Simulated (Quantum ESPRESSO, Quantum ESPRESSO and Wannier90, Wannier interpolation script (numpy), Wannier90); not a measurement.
**Berry curvature and Hall response of MnHg**

How large a transverse current does the Berry curvature of MnHg drive, and how does it follow the filling?

Main program and level: Quantum ESPRESSO and Wannier90; PBE, plane waves, spinors with spin–orbit coupling; Wannier interpolation.

Most raw output is cut from this account.

### Step 1. The starting structure

It takes space group P4/mmm (No. 123, tetragonal). The conventional cell has a = 3.288 Å, b = 3.288 Å, c = 3.313 Å, α = 90.00°, β = 90.00°, γ = 90.00°. Mn has 8 Hg at 2.85 Å nearest. Nearest to Hg lie 8 Mn at 2.85 Å. Farther neighbours are not listed.

The cell is taken from the Crystallography Open Database. 

### Step 2. SCF on spinors

Without spin–orbit coupling the anomalous Hall conductivity of a collinear magnet vanishes, so the run uses two-component states. It also sets the energy scale for the windows of the Wannier step. With the coupling on, the direction of the moments lowers the symmetry and decides which components may be finite.

Starting order: parallel moments, majority spin along (1.00, 0.00, 0.00).

scf.in

```
&control
  calculation = 'scf', prefix = 'w', outdir = './tmp', pseudo_dir = './pseudo'
/
&system
  ibrav = 0, nat = 2, ntyp = 2
  ecutwfc = 82
  occupations = 'smearing', smearing = 'fd', degauss = 0.003675
  nbnd = 55
  noncolin = .true., lspinorb = .true.
  starting_magnetization(1) = 0.350, angle1(1) = 90.0000, angle2(1) = 0.0000
/
&electrons
  conv_thr = 1e-09, mixing_beta = 0.4, mixing_mode = 'plain', electron_maxstep = 100
/
CELL_PARAMETERS angstrom
 3.28800000 0.00000000 0.00000000
 0.00000000 3.28800000 0.00000000
 0.00000000 0.00000000 3.31300000
ATOMIC_SPECIES
 Mn 1.0 Mn.upf
 Hg 1.0 Hg.upf
ATOMIC_POSITIONS crystal
 Mn 0.50000000 0.50000000 0.50000000
 Hg 0.00000000 0.00000000 0.00000000
K_POINTS automatic
 6 6 6 0 0 0
```

The run is started by

```sh
$ OMP_NUM_THREADS=1 mpirun -n 4 pw.x -nk 4 -in scf.in > scf.out
```

Elapsed: 2.8 min, on 4 MPI ranks of Arm Neoverse N1, shared host.

Read from the output:

| Quantity | Value |
| --- | --- |
| Fermi energy | 16.71 eV |
| magnetization | 3.98, 0, 0 μB |
| absolute magnetization | 4.22 μB |

Spin moment in the sphere by atom:

```
atom  x (μB)  y (μB)  z (μB)  size
 Mn1    3.93    0.00    0.00  3.93
 Hg2   -0.01    0.00    0.00  0.01
```

The run ends ferromagnetic, in the typed pattern.

### Step 3. Reference path

A path that lies mostly off the mesh serves as the test of the interpolation.

bands.in

```
&control
  calculation = 'bands', prefix = 'w', outdir = './tmp', pseudo_dir = './pseudo', verbosity = 'low'
/
&system
  ibrav = 0, nat = 2, ntyp = 2
  ecutwfc = 82
  occupations = 'smearing', smearing = 'fd', degauss = 0.003675
  nbnd = 55
  noncolin = .true., lspinorb = .true.
  starting_magnetization(1) = 0.350, angle1(1) = 90.0000, angle2(1) = 0.0000
/
&electrons
  conv_thr = 1e-09, mixing_beta = 0.4, mixing_mode = 'plain', electron_maxstep = 100, diago_full_acc = .true.
/
CELL_PARAMETERS angstrom
 3.28800000 0.00000000 0.00000000
 0.00000000 3.28800000 0.00000000
 0.00000000 0.00000000 3.31300000
ATOMIC_SPECIES
 Mn 1.0 Mn.upf
 Hg 1.0 Hg.upf
ATOMIC_POSITIONS crystal
 Mn 0.50000000 0.50000000 0.50000000
 Hg 0.00000000 0.00000000 0.00000000
K_POINTS crystal_b
6
 0.00000000 0.00000000 0.00000000 10
 0.00000000 0.50000000 0.00000000 10
 0.50000000 0.50000000 0.00000000 10
 0.00000000 0.00000000 0.00000000 10
 0.00000000 0.00000000 0.50000000 10
 0.00000000 0.50000000 0.50000000 10
```

The run is started by

```sh
$ OMP_NUM_THREADS=1 mpirun -n 4 pw.x -nk 4 -in bands.in > bands.out
```

Elapsed: 81 s, on 4 MPI ranks; 5.4 min of CPU time.

### Step 4. Non-self-consistent run

This interface needs every point of a uniform mesh, without symmetry, and many empty states for the outer window.

nscf.in

```
&control
  calculation = 'nscf', prefix = 'w', outdir = './tmp', pseudo_dir = './pseudo', verbosity = 'low'
/
&system
  ibrav = 0, nat = 2, ntyp = 2
  ecutwfc = 82
  occupations = 'smearing', smearing = 'fd', degauss = 0.003675
  nbnd = 90
  noncolin = .true., lspinorb = .true.
  starting_magnetization(1) = 0.350, angle1(1) = 90.0000, angle2(1) = 0.0000
  nosym = .true., noinv = .true.
/
&electrons
  conv_thr = 1e-09, mixing_beta = 0.4, mixing_mode = 'plain', electron_maxstep = 100, diago_full_acc = .true.
/
CELL_PARAMETERS angstrom
 3.28800000 0.00000000 0.00000000
 0.00000000 3.28800000 0.00000000
 0.00000000 0.00000000 3.31300000
ATOMIC_SPECIES
 Mn 1.0 Mn.upf
 Hg 1.0 Hg.upf
ATOMIC_POSITIONS crystal
 Mn 0.50000000 0.50000000 0.50000000
 Hg 0.00000000 0.00000000 0.00000000
K_POINTS crystal
64
 0.0000000000 0.0000000000 0.0000000000 0.01562500
 0.0000000000 0.0000000000 0.2500000000 0.01562500
 0.0000000000 0.0000000000 0.5000000000 0.01562500
 ... (the rest of the uniform mesh)
```

The run is started by

```sh
$ OMP_NUM_THREADS=1 mpirun -n 4 pw.x -nk 4 -in nscf.in > nscf.out
```

It took 3.3 min on 4 MPI ranks.

### Step 5. The interface to Wannier90

Overlaps between neighbouring points give spreads and the position operator; the spin matrices serve the spin current.

pw2wan.in

```
&inputpp
  outdir = './tmp', prefix = 'w', seedname = 'w'
  write_mmn = .true., write_amn = .true., write_spn = .true., spn_formatted = .true.
/
```

The run is started by

```sh
$ OMP_NUM_THREADS=1 mpirun -n 4 pw2wannier90.x -in pw2wan.in > pw2wannier90.out
```

It took 44 s on 4 MPI ranks.

### Step 6. Wannier90

The subspace is chosen for smoothness across the zone with the frozen states kept; with no localisation steps the functions are the projections of the trial orbitals on that subspace.

w.win

```
num_wann = 36
num_bands = 74
exclude_bands = 1-16
dis_win_max = 51.93
dis_froz_max = 19.71
dis_num_iter = 100
dis_conv_tol = 1e-7
dis_mix_ratio = 0.8
num_iter = 0
conv_tol = 1e-6
conv_window = 4
num_print_cycles = 50
guiding_centres = true
spinors = true
spn_formatted = true
write_u_matrices = true
begin projections
f=0.500000,0.500000,0.500000:s;p;d
f=0.000000,0.000000,0.000000:s;p;d
end projections
begin unit_cell_cart
ang
 3.28800000 0.00000000 0.00000000
 0.00000000 3.28800000 0.00000000
 0.00000000 0.00000000 3.31300000
end unit_cell_cart
begin atoms_frac
Mn 0.50000000 0.50000000 0.50000000
Hg 0.00000000 0.00000000 0.00000000
end atoms_frac
mp_grid = 4 4 4
begin kpoints
 0.0000000000 0.0000000000 0.0000000000
 0.0000000000 0.0000000000 0.2500000000
 0.0000000000 0.0000000000 0.5000000000
 ... (the rest of the uniform mesh)
end kpoints
```

The run is started by

```sh
$ OMP_NUM_THREADS=1 mpirun -n 4 wannier90.x w > wannier90.out
```

This step gave:

| Property | Result |
| --- | --- |
| gauge-invariant spread | 25.74 Å² |
| diagonal spread | 3.64e-4 Å² |
| off-diagonal spread | 18.97 Å² |
| total spread | 44.71 Å² |

### Step 7. Check of the interpolation

Before any sum the model is held against the path.

w.win

```
(the same file with)
geninterp = true
```

The run is started by

```sh
$ OMP_NUM_THREADS=1 postw90.x w > geninterp.out
```

Wannier model against the run's bands. Electronic bands along the path, in eV, zero at the Fermi level; # counts the bands kept:

```
  point     #6     #7     #8     #9    #10   #11   #12   #13
      Γ  -2.29  -2.24   0.31   0.33   1.46  1.49  1.53  4.52
halfway  -2.70  -2.40  -0.65   0.12   0.47  0.78  0.87  1.38
      X  -3.05  -3.01  -2.53  -1.78  -0.09  0.33  0.39  1.27
halfway  -2.64  -2.59  -2.40  -1.71   0.06  0.35  0.84  1.29
      M  -2.25  -2.09  -2.09  -1.36  -1.36  0.53  0.57  1.31
halfway  -2.77  -2.30  -0.53  -0.24   0.46  0.78  1.37  1.49
      Γ  -2.29  -2.24   0.31   0.33   1.46  1.49  1.53  4.52
halfway  -2.70  -2.40  -0.72   0.10   0.34  0.81  0.85  1.39
      Z  -3.02  -3.01  -2.52  -1.84  -0.11  0.38  0.38  1.29
halfway  -2.62  -2.61  -2.40  -1.75   0.04  0.32  0.88  1.30
      R  -2.27  -2.22  -2.00  -1.55  -1.28  0.48  0.52  1.32
```

The same for DFT:

```
point     #6     #7     #8     #9    #10   #11   #12   #13
    Γ  -2.29  -2.24   0.31   0.33   1.46  1.49  1.53  3.85
    X  -3.05  -3.01  -2.53  -1.78  -0.09  0.33  0.39  1.27
    M  -2.25  -2.09  -2.09  -1.36  -1.36  0.53  0.57  1.31
    Γ  -2.29  -2.24   0.31   0.33   1.46  1.49  1.53  3.85
    Z  -3.02  -3.01  -2.52  -1.84  -0.11  0.38  0.38  1.29
    R  -2.27  -2.22  -2.00  -1.55  -1.28  0.48  0.52  1.32
```

This step gave:

```yaml
miss_along_the_path_near_the_fermi_energy_r_m_s: 0.0107 eV
miss_along_the_path_near_the_fermi_energy_largest: 0.0566 eV
```

### Step 8. Hall conductivity by postw90

postw90 sums the same curvature point by point at zero temperature, here on a coarse mesh as a check of size and sign.

w.win

```
(the same file with)
berry = true
berry_task = ahc
berry_kmesh = 16 16 16
berry_curv_adpt_kmesh = 5
berry_curv_adpt_kmesh_thresh = 50
fermi_energy_min = 15.7062
fermi_energy_max = 17.7062
fermi_energy_step = 0.1
```

The run is started by

```sh
$ OMP_NUM_THREADS=1 mpirun -n 4 postw90.x w > ahc.out
```

T = 0 K, mesh [16, 16, 16]. Table of anomalous Hall conductivity by shift of the Fermi energy, zero at the Fermi energy typed for the model:

```
shift of the Fermi energy (eV)  yz (S/cm)  xy (S/cm)
                        -1.000       -374          0
                        -0.900       -396          0
                        -0.800       -224          0
                        -0.700       -164          0
                        -0.600       -385          0
                        -0.500       -397          0
                        -0.400       -276          0
                        -0.300      -67.7          0
                        -0.200      -73.2          0
                        -0.100       -148          0
                         0.000      -37.5          0
                         0.100      -54.8          0
                         0.200       -168          0
                         0.300       -130          0
                         0.400       -213          0
                         0.500       -262          0
                         0.600       -244          0
                         0.700        143          0
                         0.800        321          0
                         0.900        277       -5.3
                         1.000        131          0
```

The scan is centred on the Fermi energy typed for the model. At zero temperature and on this coarse mesh it is a rough check: at zero shift it gives (-38, 0, 0) S/cm, and the dense sum at 300 K, made further on, gives (-13, 0, 0) at a Fermi energy moved by -59 meV.

(Continued in part 2 of 2.)

[Logs and program files are shortened in this print: banners, set-up blocks, solver, clock and traceback lines can be left out without a mark of their own.]

[Logs are printed without paths, hosts, clocks, repeated set-up lines and the standing remarks that a program may print on its own settings, such as how far it seeks lower states.]

[Hosts, paths, dates, database ids (printed as entryN), source tags and the programs' standing remarks are cut or masked in the printed files.]

[Where a cell is said to come from a database of computed structures, the database is the Materials Project.]

[Lattice constants of own cells that a recipe calls measured were typed without a cited source.]

[This study's Quantum ESPRESSO runs used version 7.5.]
